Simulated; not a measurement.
# Al_C-Si_C (−1) in a 128-atom cell of C (Fd-3m), part 2 of 2

How does the lattice of C (Fd-3m) respond to Al_C-Si_C at charge −1, and which states lie at the filling edge? The model is a cell of 128 host atoms with 2 C taken out and 1 Al and 1 Si put in.

Plane-wave PAW DFT, PBEsol; relaxation and single points of a defect supercell at fixed charge in a uniform background.

So far: The starting structure; Geometry, PBEsol.

## Step 3: Single point on the relaxed structure

Level of this step: plane-wave PAW DFT, PBEsol; single point of a charged defect supercell on the structure relaxed with PBEsol; PAW set soft_1.

The relaxed structure is kept and the sampling changed to a 2×2×2 shifted mesh. This run also reports how far each state near the gap is spread.

The sampling is now a 2×2×2 shifted mesh.

Input file qm1.point/input.yaml:

```yaml
crystal:
  checkpoint: "../qm1.relax.run"
  host: checkpoint
total_charge: -1
basis:
  ecutwfc: 420
  xc_grid: 2
hamiltonian:
  xc: pbesol
  pseudopotentials: { kind: paw, paw: { folder: soft_1 }, xc_functional: pbe }
kpoints:
  mp_grid: { grid: [2, 2, 2], shift: [0.5, 0.5, 0.5] }
scf:
  occupations: { method: fermi_dirac, width: 0.01 }
  max_iter: 60
output:
  forces: true
  eigenvalues: true
  charged_corrections:
    epsilon: 5.87
    static_epsilon: 5.87
    defect_position: [0.40625, 0.53125, 0.53125]
  eigenstates: { localisation: true }
  populations: true
  band_densities: [{ bands: [v1, v1] }, { bands: [c1, c1] }]
  write_density: true
  write_potential: true
  volumetric_format: npy
checkpoint:
  read: "../qm1.relax.run"
  write: "../qm1.point.run"
  compress: false
  write_wavefunctions: false
  write_every: 100000
```

Run with:

```console
$ dft run input.yaml --threads 4 --pin off --max-ram 7536MiB --backend cpu --events-out ev --progress --plain --runs-dir out
```

Numbers of over 12 decimals in the logs are rounded to 6 here.

What it wrote:

```text
[...]
crystal.checkpoint: the structure is that of <dir>, a `relax` run, at its step 8: its result, under pbesol at a charge of -1 e; 128 atoms read, 0 with a starting moment; crystal.structure_sha256 for this input is
[...]
Crystal: 128 atoms, lattice volume = 718.100 Å³
Basis set: ecut = 420 eV, 14163 PW (Γ), exchange–correlation on 144×144×144 points (8 copies of the dense FFT grid, shifted against one another)
Bands: 384, of which v1, the nominal top of the filled ones, is band 256 counted from 1 (255 counted from 0)
Symmetry: 1 space group operations
[...]
k-points: 4 of 8 (time reversal used)
[...]
SCF iter   6: F=-32196.140886 eV  HF=-32196.140886 eV  |F-HF|=8.67e-9  |Δ(HF+E_count)|=   1.15e-8  Δρ=2.02e-6  dr2=2.05e-8  ethr=1.95e-11  ⟨swp⟩=14.5  Hψ=10073  notcnv=0
SCF 1 converged in 6 iterations: F = -32196.140886 eV  dr2 = 2.05e-8
[...]
SCF converged after 6 iterations
Free energy (F): -32196.140886 eV
[...]
Internal energy: -32196.140886 eV  (E = F + TS)
E sigma→0 (E₀):  -32196.140886 eV
Fermi energy:    17.002630 eV
[...]
--- Forces (eV/Å), atoms counted from 1 ---
  atom   1  C      0.03177180     0.03607113     0.03639506
  atom   2  C     -0.03629507    -0.03351244    -0.03463765
  [... 45 atoms left out ...]
  atom  48  C     -0.05742426    -0.04474328    -0.00092978
  [... 4 atoms left out ...]
  atom  53  C      0.06056833     0.04152961     0.04041362
  atom  54  Si    -0.05305178    -0.06102701    -0.06291901
  atom  55  C     -0.00341883     0.07576033     0.05566217
  atom  56  C     -0.05828358    -0.01968493    -0.03397719
  [... 4 atoms left out ...]
  atom  61  C     -0.00436796     0.05637359     0.07967054
  [... 16 atoms left out ...]
  atom  78  C      0.04791695    -0.12972984     0.00859783
  [... 5 atoms left out ...]
  atom  84  C      0.04492218     0.00621283    -0.13113255
  atom  85  Al     0.04300469     0.11497203     0.11651947
  atom  86  C     -0.10268765    -0.09773812    -0.10255382
  [... 42 atoms left out ...]
  max |Σ_I F_I| component: 7.28e-5 eV/Å
--- Charged-cell corrections in eV (Makov–Payne, q = -1.000 e, ε = 5.870) ---
[...]
E_corr1          = +0.395605  (monopole, q²α_M/2εL)
[...]
--- Band table (eV) ---
[...]
[... further k-points left out ...]
--- Löwdin populations: 128 sites ---
  site symbol       q [e]
     0      C      3.9926
     1      C      3.9927
  [... 45 atoms left out ...]
    47      C      3.9818
  [... 4 atoms left out ...]
    52      C      4.2528
    53     Si      3.3648
    54      C      4.2538
    55      C      3.9820
  [... 4 atoms left out ...]
    60      C      4.2538
  [... 16 atoms left out ...]
    77      C      4.3788
  [... 5 atoms left out ...]
    83      C      4.3788
    84     Al      2.0884
    85      C      4.3758
  [... 42 atoms left out ...]
  spilling = 0.003421 (of n_electrons = 512.000000)
--- Band densities, each state counted as filled ---
  window                                       electrons  max residual (eV)  cut levels
  bands: [v1, v1]                               2.000000             2.6e-9           0
  bands: [c1, c1]                               2.000000             6.4e-5           0
```

Elapsed: 1.8 min, on 4 threads of Arm Neoverse V2, shared host; peak memory 4.8 GiB; 6.9 min of CPU time.

In the SCF lines HF is the Harris–Foulkes energy and dr2 the Hartree energy of the density residual, in eV; the loop may stop once dr2 is under the threshold and the program's other checks hold. Hψ counts applications of the Hamiltonian.

Under PBEsol at a 2×2×2 shifted mesh the largest force component on this structure is 0.13 eV/Å, so it isn't at rest in these settings.

States next to the filling edge at the first k-point, on the run's own zero (eigenstates.tsv). The participation number counts the atoms that a state is spread over, of 128; bands count from 0.

```
spin  band  energy (eV)  occupation  participation  largest share on  share
both   250       12.898        2.00           62.4               C53   0.07
both   251       13.203        2.00           82.6               C78   0.04
both   252       13.290        2.00          121.1               C56   0.01
both   253       14.130        2.00           12.2               C86   0.25
both   254       14.428        2.00           14.9               C78   0.16
both   255       16.073        2.00            7.8              Si54   0.29
both   256       18.076        0.00          100.1              C109   0.02
both   257       18.141        0.00          116.6               C14   0.01
both   258       18.156        0.00          115.7               C21   0.01
both   259       18.174        0.00          116.5              C118   0.02
both   260       18.196        0.00          119.9               C43   0.01
```

Under PBEsol at the first k-point of a 2×2×2 shifted mesh, the highest filled state is spread over 8 of 128 atoms, and the lowest empty one, 2.00 eV above it, is spread over 100 of 128 atoms.

Löwdin populations of the atoms near the centre, and their excess over far atoms of the same element, which can also hold differences between inequivalent host sites (the log counts sites from 0):

```csv
atom,distance from the centre (Å),electrons,excess
Si54,0.84,3.365,-
Al85,1.17,2.088,-
C55,2.13,4.254,0.262
C53,2.13,4.253,0.261
C61,2.13,4.254,0.262
C86,2.20,4.376,0.384
C78,2.21,4.379,0.387
C84,2.21,4.379,0.387
```

Smooth density of the highest filled band in the ac plane at fractional y = 0.531, through the centre, with atoms of C and Si and Al within 0.45 Å of it.

Ten steps, logarithmic in the rise over the least value, from '_' (0.00 Å⁻³) to '@' (0.48 Å⁻³), each cell a mean:
```
--::______________________________________________..::--
--::________________________________________________..::
::::::::::____________________________________________..
..::======::____..______________________________________
____==++==--....::..________....________________________
____..::::..----::..____________________________________
..______..--++++--__________..__________________________
________::==++==::::--::____..____....__________________
________::==++==::==****--..----..----..______________..
::..--::..==++==--**%%%%##==--**++--==--....::........::
--::==++--::++==--**@@@@@@**--++**--==++--..==--::::::--
--::--++==::==++::++%%@@@@%%==--++++::====::----::::::--
::::..::==--::==----**%%%%##==..====--..::..::::::....::
________..::..::::..--++**++::::--==--..______....______
______________..::..__::--::::==++==--..____..__________
________________....________--****++--..__..::..________
____________________________::++++--......__....________
____________________________......--======..____________
____________________________..__..--==++==::::..________
__________________________________::----::..--::..______
____________________________________....__..----::______
__________________________________________..----::..____
____________________________________________....::::::..
________________________________________________::::::::
```
Columns run along a (10.1 Å), rows up along c (10.1 Å). Atoms in or near the plane, at fractional coordinates: C at (0.00, 0.00), C at (0.06, 0.06), C at (0.00, 0.25), C at (0.06, 0.31), C at (0.00, 0.50), C at (0.06, 0.56), C at (0.00, 0.75), C at (0.06, 0.82), C at (0.25, 0.00), C at (0.31, 0.06), C at (0.25, 0.25), C at (0.31, 0.31), C at (0.24, 0.49), Si at (0.30, 0.57) and more.

Smooth density of the lowest empty band in the ac plane at fractional y = 0.531, through the centre, with atoms of C and Si and Al within 0.45 Å of it.

Ten steps, logarithmic in the rise over the least value, from '_' (0.02 × 1e-2 Å⁻³) to '@' (1.03 × 1e-2 Å⁻³), each cell a mean:
```
%%%%**====##%%%%##**--::==++====----++##%%@@%%**====++**
++****++====********--__::==++==..__==**####****++++++++
**++******++==--++##**++====++++==::==**####**++++******
##%%##**######****%%######********++++####%%%%%%########
####%%****%%@@##**%%##**%%%%****%%##**%%%%%%##%%****%%%%
@@##++++==##@@%%******--##%%##++****++##%%%%******++##@@
@@@@##++==++####**++**++**%%##++----::==**%%##++****##%%
######++++==++++++**##******++++++==----++++************
**++++++++==--::==**######++++**####++++**##**====++****
##%%##**====--::==++######****##%%%%******%%%%**==--==++
++####++--****++==++++******++##%%##++++****####**====++
##****++==##%%##++++****++======++++====####**++**++++**
%%%%##****##%%##****####**++--..::++++++##%%%%**++====++
**##**++++**##**++++**####**++--..++##****++####**++==--
****======++++++++++++******++++==++############****++++
##%%**==--==--==**%%##==++++++####++++**##%%@@@@##**++++
++%%%%##++**##++##@@%%==++**++##@@%%++++****@@@@%%****##
%%##%%%%##**%%##**%%%%####%%####@@@@##++%%####@@%%####%%
%%%%%%##**++********######%%##**##%%%%**##@@%%########%%
**####**++====++++++--==++**++--==******************++++
****##**==::__==++++--__::++****++====++**####**++++++++
%%%%%%##**==--++++****==--++**##%%**----**%%@@%%##++++**
**######****++**++++++++++++****####++++++##%%##****++++
####++==++########**++++++==++++++++**########++++++****
```
Columns run along a (10.1 Å), rows up along c (10.1 Å). Atoms in or near the plane, at fractional coordinates: C at (0.00, 0.00), C at (0.06, 0.06), C at (0.00, 0.25), C at (0.06, 0.31), C at (0.00, 0.50), C at (0.06, 0.56), C at (0.00, 0.75), C at (0.06, 0.82), C at (0.25, 0.00), C at (0.31, 0.06), C at (0.25, 0.25), C at (0.31, 0.31), C at (0.24, 0.49), Si at (0.30, 0.57) and more.

Electrostatic potential energy in the ac plane at fractional y = 0.531, through the centre, with atoms of C and Si and Al within 0.45 Å of it. With pseudopotentials it is smooth inside the atoms' cores, unlike the true potential.

Values in eV, 13 rows by 16 columns, each cell a mean:
```
-21   8  12  -7 -21   7  12  -8 -22   7  11  -8 -22   7  11  -8
-14 -11  11  10 -12 -11  11  11 -11 -11  11  11 -10  -9  11  11
-12 -27  -7 -20 -13 -28  -4 -14 -14 -28  -4 -12 -13 -30  -5 -12
-26   6  10  -9 -12   9  10 -15 -26   5   9 -17 -26   5   8 -18
 -7   2  13   6 -12  -3  13  13  -1  -7  11  11  -6   0  13  10
-17 -32   0   2 -13 -14  -2   8   2 -21  -6  -4 -13 -33  -4  -2
-24  -1   0 -27 -12  -3   3   3   7   2   6 -23 -29  -1   3 -26
 -8   6  13   3  -8   9  14  11   4   1   8   8  -6   5  13   7
-15 -29   4   7 -16 -28   6   9   1 -12   7   8 -14 -29   3   6
-20  -9  -2 -26 -20 -12  -2 -25 -19 -18  -7 -25 -19  -9  -2 -27
-14   7  13   0 -15   7  13  -1 -17   6  12  -1 -19   5  13   1
-15 -20   8  10 -14 -20   8  10 -14 -18   9  11 -11 -19   8  10
-14 -20  -5 -22 -16 -20  -5 -21 -16 -22  -4 -21 -14 -22  -8 -23
```
Columns run along a (10.1 Å; values clipped at the 3rd and 97th percentile), rows up along c (10.1 Å). Atoms in or near the plane, at fractional coordinates: C at (0.00, 0.00), C at (0.06, 0.06), C at (0.00, 0.25), C at (0.06, 0.31), C at (0.00, 0.50), C at (0.06, 0.56), C at (0.00, 0.75), C at (0.06, 0.82), C at (0.25, 0.00), C at (0.31, 0.06), C at (0.25, 0.25), C at (0.31, 0.31), C at (0.24, 0.49), Si at (0.30, 0.57) and more.

From the caveats of place-levels on the PBEsol run of this state at a 2×2×2 shifted mesh, each cut to its opening words:

- charge −1: it parts from the run at its places by a charge that spreads by about 1.5 Å along one vector (1.4 Å or more is wide), by its potential at epsilon 5.87, taken [...]

## Step 4: Summary of results

| Item | Value |
| --- | --- |
| charge | −1 |
| total moment | none, the run has no spin polarisation |
| energy gained in the first finished relaxation of this state as set up | 21.12 eV, from the randomly displaced start |
| largest displacement from the ideal sites | 0.40 Å |
| atoms nearest to the centre | Si 0.84, Al 1.17, C 2.13, C 2.13, C 2.13, C 2.20, C 2.21, C 2.21 Å |
| highest filled state at the first k-point | spread over 8 of 128 atoms |
| lowest empty state at the first k-point | 2.00 eV above it, spread over 100 of 128 atoms |

What this shows: At charge −1 the cell relaxes by 21.12 eV from its start (a figure that depends in part on that start) in its first finished relaxation; after the last one (PBEsol) atoms stand up to 0.40 Å from the ideal sites; at the first k-point the highest filled state is spread over 8 of 128 atoms and the lowest empty one lies 2.00 eV above it. place-levels (PBEsol) holds charge −1 at 0 μB, and puts (0/−1) at 2.71 eV above the valence top, with a gap of 4.02 eV. The energy fell by 21.124 eV from the randomly displaced start; against the sites as typed, Al85 ends farthest off, by 0.40 Å, once the mean shift is taken out. Against a neutral run at the same places, place-levels reads the difference in charge as wide (1.53 Å where it is widest against the cell, wide from 1.42 Å); the carrier so read can be that of either run. Limits: PBEsol makes the gap too small and tends to spread out bound carriers; force components of up to 0.13 eV/Å remain in a run at the final settings.

[Logs are printed without paths, hosts, clocks, repeated set-up lines and the standing remarks that a program may print on its own settings, such as how far it seeks lower states.]

[Hosts, paths, dates, database ids (printed as entryN), source tags and the programs' standing remarks are cut or masked in the printed files.]

[A defect's name tells the site on which it was built; relaxed atoms can leave that site.]

[For some hosts the program warned that the k-mesh of the response run may be too coarse for force constants and the static dielectric constant; such warnings are not shown here.]
